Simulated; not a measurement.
# Calculated records

**Liquid Al2O3 at 3000 K (130 atoms): repeated cells from small to large**

The cell holds 130 atoms: 52 Al and 78 O. Cell: a = 11.656 Å, b = 11.656 Å, c = 11.656 Å, α = 90.0°, β = 90.0°, γ = 90.0°. 130 atoms (52 Al, 78 O) placed at random at 2.78 g/cm^3, melted at 4500 K for 20 ps at fixed volume with the Morse and Coulomb pair potential with partial charges (Pedone, Malavasi, Menziani, Cormack and Segre, J. Phys. Chem. B 110, 11780 (2006)). Snapshot at the end of a hold of 20 ps at 3000 K and fixed volume. The density is a measured one.

| Property | Result |
| --- | --- |
| method | Kohn-Sham DFT, r2SCAN, PAW (set soft_1), plane waves (and 2 further levels or steps) |
| program | unnamed code |
| settings of one run | cutoff 500 eV, 2×2×2 k-mesh, Gaussian occupations, smearing width 0.05 eV, threads 32, outputs asked (dos, eigenvalues, forces, populations, stress), repeats 1×1×1, PAW set soft 1 |
| cost | 8 runs, 5.8 min in all on 1 × NVIDIA GB200 with 32 threads of Arm Neoverse V2, shared host (the runs of this entry) |
| notes | The highest filled and lowest empty levels differ by 0.383 eV (on the run’s k-points); a semilocal functional tends to put such gaps too low. In a disordered cell it changes from sample to sample and from frame to frame. The pressure of 2.8 GPa is that of one thermal frame, in which the classical model’s bond lengths enter as well as the volume, without the kinetic term. |
| free energy per atom | -558.2850 eV/atom |
| pressure | 2.848 GPa |
| r.m.s. force component | 2.858 eV/Å |
| spacing of highest filled and lowest empty level | 0.3826 eV |
| wall time of the 8 DFT runs | 5.8 min |

Repeating the cell at Γ samples more k-points: in plane waves the energy difference from the dense mesh goes from 1.19 meV/atom at 130 atoms to 0 at 1040, and the force difference from 6.6 to 0.014 meV/Å; the gap goes from 0.416 to 0.383 eV. With plane waves, the time grows as the 1.2 power of the atom count between the two largest sizes, 130 and 1040 atoms. The smaller run is short enough for fixed overheads to flatten this slope.

[Hosts, paths, dates, database ids (printed as entryN), source tags and the programs' standing remarks are cut or masked in the printed files.]
